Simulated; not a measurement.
# Debugging a many-body input for PbI2 (P-3m1)

A first try at the G0W0 gap of PbI2 (P-3m1), what the program said, and an input that works.

Program: an electronic-structure code. Level of theory: G0W0 on PBE, plane waves, PAW. Results are calculated unless marked as measured.

### 1. Starting point

It takes space group P-3m1 (No. 164, trigonal). Conventional cell: a = 4.555 Å, b = 4.555 Å, c = 6.977 Å, α = 90.00°, β = 90.00°, γ = 120.00°. Pb has 6 I at 3.21 Å nearest. Nearest to I lie 3 Pb at 3.21 Å. Farther neighbours and most contacts between anions are not listed.

The cell and positions come from the Crystallography Open Database and are kept as given unless a step says otherwise. Spin-orbit coupling is left out unless a step names it. The default PAW set here is soft_2. Its files were made with PBE.

### 2. First try

input.yaml

```yaml
crystal:
  lattice:
    - [4.555, 0.0, 0.0]
    - [-2.2775, 3.9447457142, 0.0]
    - [0.0, 0.0, 6.977]
  atoms:
    - { symbol: Pb, position: [0.0, 0.0, 0.0] }
    - { symbol: I, position: [0.3333333333, 0.6666666667, 0.265] }
    - { symbol: I, position: [0.6666666667, 0.3333333333, 0.735] }
kpoints:
  mp_grid: { grid: [1, 1, 1] }
hamiltonian:
  xc: pbe
scf:
  occupations: { method: fixed }
gw:
  n_empty_bands: 203
  ecut_chi: 80
  qp_bands: [v2, c2]
  qp_kpoints: band_edges
  screening: { model: contour_deformation }
```

Run with:

```
> dft run input.yaml --threads 3 --pin off --max-ram 92160MiB --backend cuda --events-out ev --progress --plain --runs-dir out --devices 1 --max-vram 13GiB
```

Numbers of over 12 decimals in the logs are rounded to 6 here.

The program printed:

```text
GPUs: using 1 of 1 available (devices: 1).
Engine: dft, x86_64-unknown-linux-gnu
Pseudopotentials: kind: paw
Pseudopotential: Pb, paw, valence charge 14, recommended cutoff 420 eV (normal), Pb.paw
Pseudopotential: I, paw, valence charge 17, recommended cutoff 420 eV (normal), I.paw
Functional definition: PBE
  parameter kappa = 0.804
  parameter beta = 0.066725
  exchange = pbe_x(kappa = kappa, mu = beta*pi^2/3)
  correlation = pbe_c(beta = beta)
device memory: the entry about to start is reckoned to put 0.6 GiB on a device that reports 43.6 GiB free (of which the cap on the GPU budget leaves the run 13.0 GiB)
GPU FFT provider: cuFFT
GPU libraries: cuBLAS 13.8.2, cuFFT 12.4.0, cuSOLVER 12.3.4
Crystal: 3 atoms, lattice volume = 125.365 Å³
Basis set: ecut = 420 eV, 2453 PW (Γ)
Bands: 29, of which v1, the nominal top of the filled ones, is band 24 counted from 1 (23 counted from 0)
Symmetry: 12 space group operations
Space group: P-3m1 (ITA 164), of the structure as read, at distance tolerance 5.0e-5 Å
k-points: 1
Non-local potential: Pb, projectors of the file, l = 0: 2, l = 1: 2, l = 2: 2, l = 3: 2
Non-local potential: I, projectors of the file, l = 0: 2, l = 1: 2, l = 2: 2, l = 3: 2
PAW form: soft (Blöchl's): semilocal exchange-correlation on the pseudo side does not see the compensation charge
PAW one-centre angular grid: Pb, 590 points (default); XC on 64 Gauss nodes
PAW one-centre angular grid: I, 590 points (default); XC on 64 Gauss nodes
Initial density: superposition of atomic densities (neutral atoms: chi_scale 0, normalization atom), corrected by the library's trained network
Initial wavefunctions: pseudopotential atomic-orbital guess
GPU buffer pool allocated for 49152 grid points (all kernels)
GPU transforms: local potential and band sums: pruned to the plane-wave sphere, on 30×30×45
Functional: x = pbe(κ = 0.804, μ = 0.219515), c = pbe(β = 0.066725)
SCF iter   1: F=—  HF=-26927.736774 eV  |F-HF|=—  |Δ(HF+E_count)|=         —  Δρ=1.85e-2  dr2=1.21e0  ethr=1.77e-3  ⟨swp⟩=5.0  Hψ=108  notcnv=0  defer=2
preconditioner: auto → Resta (q_TF=auto, 2.325 Å⁻¹)  ε∞=2.8  [insulator: Δε(μ)=3.177 eV  Ē_g=12.975 eV  n_scr=22 (ndim 8)  ℏωp=17.5 eV  f_vac=0.121  ε∞_Penn≈2.8]
SCF iter   2: F=—  HF=-26927.478197 eV  |F-HF|=—  |Δ(HF+E_count)|=   2.59e-1  Δρ=8.06e-3  dr2=1.50e-1  ethr=1.77e-3  ⟨swp⟩=3.0  Hψ=47  notcnv=0  defer=2
SCF iter   3: F=—  HF=-26927.484613 eV  |F-HF|=—  |Δ(HF+E_count)|=   6.42e-3  Δρ=3.51e-3  dr2=2.75e-2  ethr=3.13e-4  ⟨swp⟩=2.0  Hψ=37  notcnv=0  defer=2
SCF iter   4: F=—  HF=-26927.495494 eV  |F-HF|=—  |Δ(HF+E_count)|=   1.09e-2  Δρ=9.33e-4  dr2=1.47e-3  ethr=5.73e-5  ⟨swp⟩=3.0  Hψ=42  notcnv=0  defer=2
SCF iter   5: F=—  HF=-26927.496184 eV  |F-HF|=—  |Δ(HF+E_count)|=   6.91e-4  Δρ=2.63e-4  dr2=1.45e-4  ethr=3.06e-6  ⟨swp⟩=2.0  Hψ=55  notcnv=0  defer=2
SCF iter   6: F=—  HF=-26927.496235 eV  |F-HF|=—  |Δ(HF+E_count)|=   5.04e-5  Δρ=6.16e-5  dr2=5.74e-6  ethr=3.03e-7  ⟨swp⟩=2.0  Hψ=53  notcnv=0  defer=2
SCF iter   7: F=—  HF=-26927.496240 eV  |F-HF|=—  |Δ(HF+E_count)|=   5.70e-6  Δρ=1.41e-5  dr2=3.97e-7  ethr=1.20e-8  ⟨swp⟩=2.0  Hψ=53  notcnv=0  defer=2
SCF iter   8: F=-26927.496241 eV  HF=-26927.496241 eV  |F-HF|=2.45e-8  |Δ(HF+E_count)|=   3.27e-7  Δρ=4.22e-6  dr2=2.31e-8  ethr=2.08e-10  ⟨swp⟩=13.0  Hψ=169  notcnv=0
SCF 1 converged in 8 iterations: F = -26927.496241 eV  dr2 = 2.31e-8
[...]
device memory: the entry about to start is reckoned to put 0.7 GiB on a device that reports 42.5 GiB free (of which the cap on the GPU budget leaves the run 13.0 GiB)
NSCF: frozen V_eff on 1 k-points
[...]
device memory: the entry about to start is reckoned to put 1.4 GiB on a device that reports 41.6 GiB free (of which the cap on the GPU budget leaves the run 13.0 GiB)
NSCF: frozen V_eff on 1 k-points
G₀W₀ screening: q 1/1
G₀W₀ self-energy: k 1/1
device memory: the entry about to start is reckoned to put 0.5 GiB on a device that reports 39.3 GiB free (of which the cap on the GPU budget leaves the run 13.0 GiB)
NSCF: frozen V_eff on 1 k-points
device memory: the entry about to start is reckoned to put 0.5 GiB on a device that reports 39.5 GiB free (of which the cap on the GPU budget leaves the run 13.0 GiB)
NSCF: frozen V_eff on 1 k-points
device memory: the entry about to start is reckoned to put 0.5 GiB on a device that reports 39.5 GiB free (of which the cap on the GPU budget leaves the run 13.0 GiB)
NSCF: frozen V_eff on 1 k-points
device memory: the entry about to start is reckoned to put 0.5 GiB on a device that reports 39.5 GiB free (of which the cap on the GPU budget leaves the run 13.0 GiB)
NSCF: frozen V_eff on 1 k-points
device memory: the entry about to start is reckoned to put 0.5 GiB on a device that reports 39.5 GiB free (of which the cap on the GPU budget leaves the run 13.0 GiB)
NSCF: frozen V_eff on 1 k-points
device memory: the entry about to start is reckoned to put 0.5 GiB on a device that reports 39.5 GiB free (of which the cap on the GPU budget leaves the run 13.0 GiB)
NSCF: frozen V_eff on 1 k-points
SCF converged after 8 iterations
Free energy (F): -26927.496241 eV
Harris-Foulkes:  -26927.496241 eV  (|F-HF|=2.45e-8)
Internal energy: -26927.496241 eV  (E = F + TS)
E sigma→0 (E₀):  -26927.496241 eV
Fermi energy:    4.926936 eV
--- Per-component energies (eV) ---
  E_band       = -836.373882
  E_kinetic    = 678.665139
  E_local      = -5529.474325  (includes V_loc(G=0)·N_el)
  E_nonlocal   = 170.875693
  E_hartree    = 2701.946606
  E_xc         = -480.462329
  E_vxc        = -393.853767  (∫ρ·V_xc dr)
  E_paw        = -20037.361671  (= ΣΔE_a)
  E_vpaw       = -1166.477350  (= ΣTr[D̂ρ^β])
  E_aug_tail   = 0.000029  (compensation charges beyond the density's cutoff)
  E_ewald      = -4431.685384
  E_smearing   = -0.000000  (= −TS)
  E_closure    = 0.000000  (closes the sum)
  Σ components = -26927.496241   (vs F -26927.496241, Δ=0.00e0)
--- Band table (eV) ---
  k-point 0: bands = [... 20 lower, 4.5640, 4.7310, 4.7310, 4.9269, 7.7881, 8.5131, 8.5131, 11.8341, ... 1 higher]
--- G₀W₀: contour deformation, 6 samples at zero and on the imaginary axis and 1 off it, 1 q-point, 203 empty bands' worth ---
  eigenvalues of the whole cell's RPA ε∞ on this k-mesh (on a slab, of 1 + 4πα/V) = 3.0499, 12.5662, 12.5662; static W/v taken at q = 0 is 0.031052
  gw.qp_kpoints: band_edges: 1 of 1 stored k-point solved, in 1 pass; an edge of the gap read off the rows below is read off those points alone
    ik  band        ε_KS         Σx   Σc(E_QP)       V_xc       Z   E_QP_lin       E_QP  E_QP is
     0    23      4.7310   -18.4935     3.7731   -14.4116  0.6858     4.4189     4.4222  root
     0    24      4.9269   -17.9615     3.2624   -14.4954  0.7070     4.7220     4.7232  root
     0    25      7.7881    -6.8396    -4.6262   -11.1710  0.7225     7.4954     7.4934  root
     0    26      8.5131    -7.6822    -4.8662   -12.4396  0.7129     8.4047     8.4043  root
```

The job ended after 8.4 s (1 × NVIDIA H100 80GB HBM3 (shared by 6 runs) with 3 threads of AMD EPYC 7R13 (Zen 3), shared host; peak memory 1.1 GiB).

Q: What is the fault?

The run ended normally, though the input holds a fault or crude settings.

The fault: G0W0 on a mesh far too coarse. So few points can't sample the density or the screening, and the band edges may lie elsewhere in the zone.

It printed a gap of 2.77 eV, which is an artefact of the settings.

### 3. A better input

G0W0 replaces the xc potential by the self-energy, built once from these orbitals. Only a window of levels is corrected, while the sums run over the empty bands that the input names.

Changes to input.yaml since step 2:

```diff
@@ -10,3 +10,3 @@
 kpoints:
-  mp_grid: { grid: [1, 1, 1] }
+  mp_grid: { grid: [6, 6, 2] }
 hamiltonian:
@@ -16,4 +16,4 @@
 gw:
-  n_empty_bands: 203
-  ecut_chi: 80
+  n_empty_bands: 374
+  ecut_chi: 120
   qp_bands: [v2, c2]
```

The program printed:

```text
GPUs: using 1 of 1 available (devices: 1).
[...]
GPU FFT provider: cuFFT
GPU libraries: cuBLAS 13.8.2, cuFFT 12.4.0, cuSOLVER 12.3.4
Crystal: 3 atoms, lattice volume = 125.365 Å³
Basis set: ecut = 420 eV, 2453 PW (Γ)
Bands: 29, of which v1, the nominal top of the filled ones, is band 24 counted from 1 (23 counted from 0)
[... 1 set-up line as in the run before ...]
[...]
k-points: 14 of 72
[...]
GPU buffer pool allocated for 49152 grid points (all kernels)
[...]
SCF iter   1: F=—  HF=-26934.180172 eV  |F-HF|=—  |Δ(HF+E_count)|=         —  Δρ=5.95e-4  dr2=2.74e-4  ethr=1.77e-3  ⟨swp⟩=5.0  Hψ=1594  notcnv=0  defer=37
[...]
SCF iter   6: F=-26934.179902 eV  HF=-26934.179902 eV  |F-HF|=7.50e-8  |Δ(HF+E_count)|=   3.35e-7  Δρ=9.52e-6  dr2=7.61e-8  ethr=2.08e-10  ⟨swp⟩=9.4  Hψ=2200  notcnv=0
SCF 1 converged in 6 iterations: F = -26934.179902 eV  dr2 = 7.61e-8
[...]
0    23      4.2229   -17.3307     1.9338   -14.5222  0.7476     3.3307     3.3482  root
     0    24      4.4461   -17.3332     1.8781   -14.6333  0.7469     3.6091     3.6245  root
     0    25      7.6211    -7.5749    -3.3938   -11.1275  0.7943     7.7802     7.7798  root
     0    26      8.5177    -8.5380    -3.5680   -12.3743  0.7810     8.7872     8.7861  root
     1    23      4.4013   -17.4463     1.8525   -14.7289  0.7510     3.5202     3.5364  root
     1    24      5.1631   -17.2543     1.1452   -15.3454  0.7673     4.3897     4.3994  root
     1    25      7.3786    -7.4350    -3.3968   -10.9899  0.7985     7.5370     7.5367  root
     1    26      8.3310    -8.3270    -3.4678   -12.0476  0.7854     8.5846     8.5837  root
[...]
13    23      4.3867   -17.4043     1.9254   -14.6073  0.7480     3.4980     3.5151  root
    13    24      5.0779   -17.3909     1.3151   -15.2883  0.7637     4.2794     4.2904  root
    13    25      8.5345    -8.0406    -3.5292   -11.8026  0.7855     8.7681     8.7673  root
    13    26      8.5345    -8.0406    -3.5292   -11.8026  0.7855     8.7681     8.7673  root
[key lines of the parts left out:]
SCF converged after 6 iterations
Free energy (F): -26934.179902 eV
Fermi energy:    5.163079 eV
```

Wall time 42 s (1 × NVIDIA H100 80GB HBM3 (shared by 6 runs) with 3 threads); peak memory 1.6 GiB; 32 s of CPU time.

Numbers from this step:

```yaml
bands_summed: 398
rpa_eps_infinity_on_this_mesh_eigenvalues: 4.657, 6.265, 6.265
plane_waves_in_the_screening_matrix: 379
q_points_in_the_mesh: 72
g0w0_gap_on_the_mesh: 3.137 eV
k_of_the_valence_top: 0, 0, -0.5
k_of_the_conduction_bottom: 0, 0, -0.5
starting_gap_on_the_mesh: 2.215 eV
z_at_the_valence_top: 0.7673
z_at_the_conduction_bottom: 0.7985
least_direct_g0w0_gap_on_the_computed_points: 3.137 eV
```

The gap on the mesh goes from 2.22 eV to 3.14 eV, a correction of +0.92 eV. Between the two edge states, bare exchange in place of the xc potential would open the gap by 5.46 eV, and correlation takes back 4.54 eV.

### 4. What came out

```
first try  : converged after 8.4 s
better run : G0W0 gap on the mesh 3.14 eV (6×6×2 mesh, 374 empty bands, screening to 120 eV)
```

The second run differs in: mesh, empty bands and screening cutoff (eV). Bands and cutoff are finite, so the gap is not at the basis limit. The miss can reach some tenths of an eV and take either sign; the mesh is an error of its own. The 6×6×2 mesh is coarse for this cell (its supercell is 14 Å along the shortest edge). The RPA ε∞ on it, from the PBE start, is 4.66 and 6.26; such meshes misread the long-range screening, most where the gap is narrow. Where an edge is built on 6p states of lead, bismuth or thallium, scalar-relativistic gaps usually stand too wide, by a few tenths to over one eV. The many-body steps are scalar-relativistic: spin-orbit coupling is not in them.

[Paths, hosts, dates, memory and timing lines, banners, echoed tables and standing remarks are left out of the program output.]

[Logs are printed without paths, hosts, clocks, repeated set-up lines and the standing remarks that a program may print on its own settings, such as how far it seeks lower states.]

[Runs of the session that timed out or met a known fault of the program may be left out.]

[Cells called generated may have been cut or substituted from an entry of the Crystallography Open Database or the Materials Project.]

[Hosts, paths, dates, database ids (printed as entryN), source tags and the programs' standing remarks are cut or masked in the printed files.]
